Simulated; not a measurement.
# SnSe2 (layers cut from the bulk crystal): band gap by G0W0 on HSE06

How far does one-shot GW move the HSE06 gap of SnSe2 (layers cut from the bulk crystal)?

Main program and level: unnamed code; HSE06, then G0W0 on it, plane waves, PAW.

### Step 1. Starting point

The cell holds 6 atoms: 4 Se and 2 Sn. Cell: a = 3.837 Å, b = 3.837 Å, c = 41.600 Å, α = 90.0°, β = 90.0°, γ = 120.0°. It derives from SnSe2. Regions: layer 1, 3 atoms (2 Se and 1 Sn); layer 2, 3 atoms (2 Se and 1 Sn). Vacuum lies along c.

The structure was relaxed with PBE-D3(BJ). The runs that relaxed it are not among those shown. The Coulomb interaction is cut off across the vacuum.

The logs state that the PAW files were generated under PBE.

### Step 2. The starting point: HSE06

HSE06 mixes in a quarter of exact exchange at short range.

This step: DFT, HSE06, plane waves, PAW; PAW set soft_1.

The input, input.yaml:

```yaml
crystal:
  lattice:
    - [3.8365779286, 0.0, 0.0]
    - [-1.9182889643, 3.3225739498, 0.0]
    - [0.0, 0.0, 41.6]
  atoms:
    - { symbol: Se, position: [0.3333333333, 0.6666666667, 0.3897155451] }
    - { symbol: Sn, position: [0.0, 0.0, 0.4280343979] }
    - { symbol: Se, position: [0.6666666667, 0.3333333333, 0.4663695837] }
    - { symbol: Se, position: [0.3333333333, 0.6666666667, 0.5336304163] }
    - { symbol: Sn, position: [0.0, 0.0, 0.5719656021] }
    - { symbol: Se, position: [0.6666666667, 0.3333333333, 0.6102844549] }
  periodic: [true, true, false]
kpoints:
  mp_grid: { grid: [6, 6, 1] }
  band_path:
    path:
      - [0.0, 0.0, 0.0]
      - [0.5, 0.0, 0.0]
      - [0.3333333333, 0.3333333333, 0.0]
      - [0.15, 0.0, 0.0]
    npoints: 1
hamiltonian:
  xc: hse06
  pseudopotentials: { kind: paw, paw: { folder: soft_1 } }
scf:
  occupations: { method: fixed }
  n_extra_bands: 6
output:
  eigenvalues: true
```

Run with:

```
$ dft run input.yaml --threads 2 --pin off --max-ram 92160MiB --backend cuda --events-out ev --progress --plain --runs-dir out --devices 1 --max-vram 13GiB
```

Numbers of over 12 decimals in the logs are rounded to 6 here.

What it wrote:

```text
scf.n_extra_bands = 6 over 46 filled bands (N_el = 92.0): the run solves 52 bands
GPUs: using 1 of 1 available (devices: 1).
Engine: dft, x86_64-unknown-linux-gnu
Pseudopotentials: kind: paw
Pseudopotential: Se, paw, valence charge 16, recommended cutoff 420 eV (normal), soft_1/Se.paw
Pseudopotential: Sn, paw, valence charge 14, recommended cutoff 420 eV (normal), soft_1/Sn.paw
Functional definition: HSE06
  parameter a = 0.25
  parameter omega = 0.11/bohr
  exchange = pbe_x - a*pbe_x_sr(omega) + a*exact_x_sr(omega)
  correlation = pbe_c
davidson cushion auto → on  (no smearing: the cushion is to keep the highest requested band from converging to the state above it; pin scf.eigensolver.cushion to override)
device memory: the entry about to start is reckoned to put 3.3 GiB on a device that reports 60.7 GiB free (of which the cap on the GPU budget leaves the run 13.0 GiB)
GPU FFT provider: cuFFT
GPU libraries: cuBLAS 13.8.2, cuFFT 12.4.0, cuSOLVER 12.3.4
Crystal: 6 atoms, lattice volume = 530.288 Å³
Basis set: ecut = 420 eV, 10375 PW (Γ)
Bands: 52, of which v1, the nominal top of the filled ones, is band 46 counted from 1 (45 counted from 0)
Symmetry: 12 space group operations
Space group: P-3m1 (ITA 164), of the structure as read, at distance tolerance 8.1e-5 Å
k-points: 7 of 36
Non-local potential: Se, projectors of the file, l = 0: 2, l = 1: 2, l = 2: 3, l = 3: 1
Non-local potential: Sn, projectors of the file, l = 0: 2, l = 1: 2, l = 2: 2, l = 3: 1
PAW form: soft (Blöchl's): semilocal exchange-correlation on the pseudo side does not see the compensation charge
PAW frozen core: Se, regenerated for the run's functional, and the local potential with it (the file was generated under x = pbe(κ = 0.804, μ = 0.219515), c = pbe(β = 0.066725))
PAW frozen core: Sn, regenerated for the run's functional, and the local potential with it (the file was generated under x = pbe(κ = 0.804, μ = 0.219515), c = pbe(β = 0.066725))
PAW one-centre angular grid: Se, 590 points (default); XC on 64 Gauss nodes
PAW one-centre angular grid: Sn, 590 points (default); XC on 64 Gauss nodes
Initial density: superposition of atomic densities (neutral atoms: chi_scale 0, normalization atom)
Initial wavefunctions: pseudopotential atomic-orbital guess
GPU buffer pool allocated for 209952 grid points (all kernels)
GPU transforms: local potential and band sums: pruned to the plane-wave sphere, on 25×25×288
Functional: x = pbe(κ = 0.804, μ = 0.219515), c = pbe(β = 0.066725), warm-up for x = pbe(κ = 0.804, μ = 0.219515) + 0.25 (exact − pbe) at short range (hse, ω = 0.207870 Å⁻¹), c = pbe(β = 0.066725); HSE06 as pw.x's `hse` composes it (authors' and Libxc's form: `xc: wpbeh`)
iter 1 solved again at ethr=2.43e-3 eV; its pass at ethr=1.00e-1 eV (dr2=2.23e0 eV) is discarded
SCF iter   1: F=—  HF=-33927.387296 eV  |F-HF|=—  |Δ(HF+E_count)|=         —  Δρ=1.60e-2  dr2=2.01e0  ethr=2.43e-3  ⟨swp⟩=6.0  Hψ=2020  notcnv=0
preconditioner: auto → none  [insulator: Δε(μ)=0.966 eV  Ē_g=14.690 eV  n_scr=92 (ndim 8)  ℏωp=11.6 eV  f_vac=0.695]
SCF iter   2: F=—  HF=-33926.991197 eV  |F-HF|=—  |Δ(HF+E_count)|=   3.96e-1  Δρ=7.62e-3  dr2=5.48e-1  ethr=2.19e-3  ⟨swp⟩=4.0  Hψ=970  notcnv=0
SCF iter   3: F=—  HF=-33926.901962 eV  |F-HF|=—  |Δ(HF+E_count)|=   8.92e-2  Δρ=4.16e-3  dr2=1.31e-1  ethr=5.95e-4  ⟨swp⟩=4.0  Hψ=937  notcnv=0
SCF iter   4: F=—  HF=-33926.901335 eV  |F-HF|=—  |Δ(HF+E_count)|=   6.27e-4  Δρ=2.30e-3  dr2=1.38e-1  ethr=1.42e-4  ⟨swp⟩=4.0  Hψ=878  notcnv=0
SCF iter   5: F=—  HF=-33926.895867 eV  |F-HF|=—  |Δ(HF+E_count)|=   5.47e-3  Δρ=1.47e-3  dr2=7.82e-2  ethr=1.42e-4  ⟨swp⟩=4.1  Hψ=873  notcnv=0
SCF iter   6: F=—  HF=-33926.890860 eV  |F-HF|=—  |Δ(HF+E_count)|=   5.01e-3  Δρ=7.94e-4  dr2=2.23e-2  ethr=8.50e-5  ⟨swp⟩=2.0  Hψ=805  notcnv=0
iter 7 solved again at ethr=1.58e-6 eV; its pass at ethr=2.42e-5 eV (dr2=1.45e-3 eV) is discarded
SCF iter   7: F=—  HF=-33926.889206 eV  |F-HF|=—  |Δ(HF+E_count)|=   1.65e-3  Δρ=2.37e-4  dr2=1.40e-3  ethr=1.58e-6  ⟨swp⟩=3.6  Hψ=1680  notcnv=0
SCF iter   8: F=-33926.889086 eV  HF=-33926.889107 eV  |F-HF|=2.09e-5  |Δ(HF+E_count)|=   9.86e-5  Δρ=6.04e-5  dr2=2.56e-5  ethr=1.53e-6  ⟨swp⟩=3.9  Hψ=838  notcnv=0
SCF 1 stopped early in 8 iterations: F = -33926.889086 eV  dr2 = 2.56e-5
  greatest PAW one-centre occupation: 1.000 electrons in one spin orbital (limit 2), on the Se atom at site 3 (counted from 0), in its partial waves of l = 2
device memory: the entry about to start is reckoned to put 4.2 GiB (of the 4.3 GiB reckoned in all, the device holds 0.1 GiB already) on a device that reports 58.9 GiB free (of which the cap on the GPU budget leaves the run 12.9 GiB)
GPU FFT provider: cuFFT
GPU libraries: cuBLAS 13.8.2, cuFFT 12.4.0, cuSOLVER 12.3.4
Initial density: handed on by an earlier stage of this run
Initial wavefunctions: those handed on with the density
GPU buffer pool allocated for 209952 grid points (all kernels)
GPU transforms: local potential and band sums: pruned to the plane-wave sphere, on 25×25×288
Functional: x = pbe(κ = 0.804, μ = 0.219515) + 0.25 (exact − pbe) at short range (hse, ω = 0.207870 Å⁻¹), c = pbe(β = 0.066725); HSE06 as pw.x's `hse` composes it (authors' and Libxc's form: `xc: wpbeh`)
Exchange kernel: α = 0.2500, screened, ω = 0.2079 Å⁻¹, Wigner–Seitz truncation, v(0) = 1046.6563 eV·Å³, q-mesh 6×6×1, nearest image of the exchange supercell L = 23.02 Å, pair-density grid 15×15×180, without the augmentation charges, whose exchange is taken in its separable form by FFT convolution over the k-point mesh (sized by the pseudopotential files, 24×24×288 at the most), smooth part of the exact exchange by density-matrix convolution in up to 9.35 GiB of GPU memory as planned if the GPU has room (build and FFT work areas not counted)
Frozen-core exchange: fock
[...]
preconditioner: auto → none  [insulator: Δε(μ)=1.272 eV  Ē_g=10.093 eV  n_scr=92 (ndim 8)  ℏωp=9.1 eV  f_vac=0.698]
SCF iter   2: F=—  HF=-33941.085518 eV  |F-HF|=—  |Δ(HF+E_count)|=   2.62e-2  Δρ=8.69e-4  dr2=9.77e-3  ethr=2.78e-7  ⟨swp⟩=6.0  Hψ=1567  notcnv=0
SCF iter   3: F=—  HF=-33941.084222 eV  |F-HF|=—  |Δ(HF+E_count)|=   1.30e-3  Δρ=2.25e-4  dr2=2.85e-3  ethr=2.78e-7  ⟨swp⟩=5.0  Hψ=1279  notcnv=0
SCF iter   4: F=—  HF=-33941.109038 eV  |F-HF|=—  |Δ(HF+E_count)|=   2.48e-2  Δρ=3.87e-4  dr2=6.45e-4  ethr=1.74e-7  ⟨swp⟩=5.9  Hψ=1601  notcnv=0
SCF iter   5: F=—  HF=-33941.108796 eV  |F-HF|=—  |Δ(HF+E_count)|=   2.42e-4  Δρ=3.01e-5  dr2=7.13e-5  ethr=1.74e-7  ⟨swp⟩=3.6  Hψ=1169  notcnv=0
SCF iter   6: F=-33941.109245 eV  HF=-33941.109258 eV  |F-HF|=1.34e-5  |Δ(HF+E_count)|=   4.62e-4  Δρ=6.17e-5  dr2=2.24e-5  ethr=1.12e-8  ⟨swp⟩=5.7  Hψ=1427  notcnv=0
SCF 2 stopped early in 6 iterations: F = -33941.109245 eV  dr2 = 2.24e-5
hybrid outer 1: dexx = +2.868e-2 eV, tail = 3.56e-4 eV
GPU FFT provider: cuFFT
GPU libraries: cuBLAS 13.8.2, cuFFT 12.4.0, cuSOLVER 12.3.4
GPU buffer pool allocated for 209952 grid points (all kernels)
GPU transforms: local potential and band sums: pruned to the plane-wave sphere, on 25×25×288
Exchange kernel: α = 0.2500, screened, ω = 0.2079 Å⁻¹, Wigner–Seitz truncation, v(0) = 1046.6563 eV·Å³, q-mesh 6×6×1, nearest image of the exchange supercell L = 23.02 Å, pair-density grid 15×15×180, without the augmentation charges, whose exchange is taken in its separable form by FFT convolution over the k-point mesh (sized by the pseudopotential files, 24×24×288 at the most), smooth part of the exact exchange by density-matrix convolution in up to 9.35 GiB of GPU memory as planned if the GPU has room (build and FFT work areas not counted)
Frozen-core exchange: fock
SCF iter   1: F=—  HF=-33941.109272 eV  |F-HF|=—  |Δ(HF+E_count)|=         —  Δρ=2.93e-5  dr2=4.45e-6  ethr=1.93e-6  ⟨swp⟩=3.0  Hψ=817  notcnv=0
preconditioner: auto → none  [insulator: Δε(μ)=1.289 eV  Ē_g=10.094 eV  n_scr=92 (ndim 8)  ℏωp=9.1 eV  f_vac=0.699]
SCF iter   2: F=—  HF=-33941.109283 eV  |F-HF|=—  |Δ(HF+E_count)|=   1.06e-5  Δρ=2.42e-5  dr2=4.20e-6  ethr=3.97e-9  ⟨swp⟩=5.3  Hψ=1512  notcnv=0  defer=1
iter 3 solved again at ethr=2.03e-10 eV; its pass at ethr=3.97e-9 eV (dr2=1.86e-7 eV) is discarded
SCF iter   3: F=—  HF=-33941.109282 eV  |F-HF|=—  |Δ(HF+E_count)|=   1.18e-6  Δρ=9.02e-6  dr2=2.28e-7  ethr=2.03e-10  ⟨swp⟩=3.0  Hψ=1730  notcnv=0
SCF iter   4: F=-33941.109282 eV  HF=-33941.109282 eV  |F-HF|=1.06e-8  |Δ(HF+E_count)|=   1.30e-9  Δρ=8.80e-7  dr2=5.01e-8  ethr=2.02e-10  ⟨swp⟩=3.0  Hψ=907  notcnv=0
SCF 3 converged in 4 iterations: F = -33941.109282 eV  dr2 = 5.01e-8
hybrid outer 2: dexx = +4.496e-6 eV, tail = 2.43e-7 eV, Δε = 3.58e-3 eV (about 1.83e-4 eV left of the loop's levels)
the search or the solves at the SCF's close seem to have found levels that the self-consistency loop had missed (the run counts 1). By its estimate they hold under 1e-12 electrons; where the run keeps them, the occupations were computed again with them
device memory: the entry about to start is reckoned to put 1.7 GiB on a device that reports 58.3 GiB free (of which the cap on the GPU budget leaves the run 13.0 GiB)
NSCF: frozen V_eff on 4 k-points
hybrid SCF converged: 2 outer / 10 inner (+8 warm-up), last move |dexx| = 4.50e-6 eV, tail = 2.43e-7 eV
Stability not checked: this state was not tested for a lower state beside it, because the functional holds exact exchange (a hybrid, or Hartree-Fock), whose exchange loop this test does not read (fock_operator; see scf.lower_state_search)
Free energy (F): -33941.109282 eV
Frozen-core exchange: fock
Harris-Foulkes:  -33941.109282 eV  (|F-HF|=1.06e-8)
Internal energy: -33941.109282 eV  (E = F + TS)
E sigma→0 (E₀):  -33941.109282 eV
Fermi energy:    -6.472651 eV
--- Per-component energies (eV) ---
  E_band       = -3257.466155
  E_kinetic    = 774.605652
  E_local      = -408846.016492  (includes V_loc(G=0)·N_el)
  E_nonlocal   = -1138.164788
  E_hartree    = 204062.277127
  E_xc         = -475.678301
  E_vxc        = -417.910143  (∫ρ·V_xc dr)
  E_exx        = -345.750256  (= α·E_x^exact, valence–valence)
  E_paw        = -17039.003478  (= ΣΔE_a)
  E_vpaw       = -1063.063115  (= ΣTr[D̂ρ^β])
  E_aug_tail   = -0.000919  (compensation charges beyond the density's cutoff)
  E_ewald      = 189070.388306
  E_core_change = -3.766133  (= ΣΔE_core)
  E_smearing   = -0.000000  (= −TS)
  E_closure    = -0.000000  (closes the sum)
  Σ components = -33941.109282   (vs F -33941.109282, Δ=-7.28e-12)
--- Band table (eV; the first three rows and the last of 7) ---
  k-point 0: bands = [... 42 lower, -6.7112, -6.7112, -6.5802, -6.5802, -4.4888, -3.5838, -2.6494, -2.5456, ... 2 higher]
  k-point 1: bands = [... 42 lower, -7.7383, -6.7933, -6.6878, -6.4727, -3.7338, -3.4047, -1.9130, -1.5241, ... 2 higher]
  k-point 2: bands = [... 42 lower, -7.6374, -7.0458, -6.9630, -6.6527, -4.7386, -4.3284, -1.6064, -1.3738, ... 2 higher]
  k-point 6: bands = [... 42 lower, -7.9382, -7.9382, -7.0804, -7.0804, -4.4466, -3.6225, -0.7913, -0.7913, ... 2 higher]
  the weakly bound empty levels are not read free of the cell's end (exact_exchange)
```

It took 49 s on 1 × NVIDIA H100 80GB HBM3 (shared by 6 runs) with 2 threads of AMD EPYC 7R13 (Zen 3), shared host; peak memory 1.7 GiB; 69 s of CPU time.

Numbers from this step:

```yaml
gap: 1.286 eV
valence_top_at: k = (0.150, 0.000, 0.000)
conduction_bottom_at: M
least_direct_gap: 1.590 eV
cell_height: 41.60 Å
thickness_between_outer_atoms: 9.176 Å
ionisation_potential_top_face: 6.469 eV
electron_affinity_top_face: 5.183 eV
exact_exchange_fraction: 0.25
```

Over mesh and listed points the gap is 1.286 eV, from k = (0.150, 0.000, 0.000) to k = (0.500, 0.000, 0.000). The least direct gap found is 1.590 eV, at k = (0.500, 0.000, 0.000). On the 6×6×1 mesh alone the same run gives 1.289 eV, so that mesh misses an edge of HSE06: 1.289 − 1.286 = +0.003 eV.

(Continued in part 2 of 2.)

[Paths, hosts, dates, memory and timing lines, banners, echoed tables and standing remarks are left out of the program output.]

[Logs are printed without paths, hosts, clocks, repeated set-up lines and the standing remarks that a program may print on its own settings, such as how far it seeks lower states.]

[Runs of the session that timed out or met a known fault of the program may be left out.]

[Cells called generated may have been cut or substituted from an entry of the Crystallography Open Database or the Materials Project.]

[Hosts, paths, dates, database ids (printed as entryN), source tags and the programs' standing remarks are cut or masked in the printed files.]
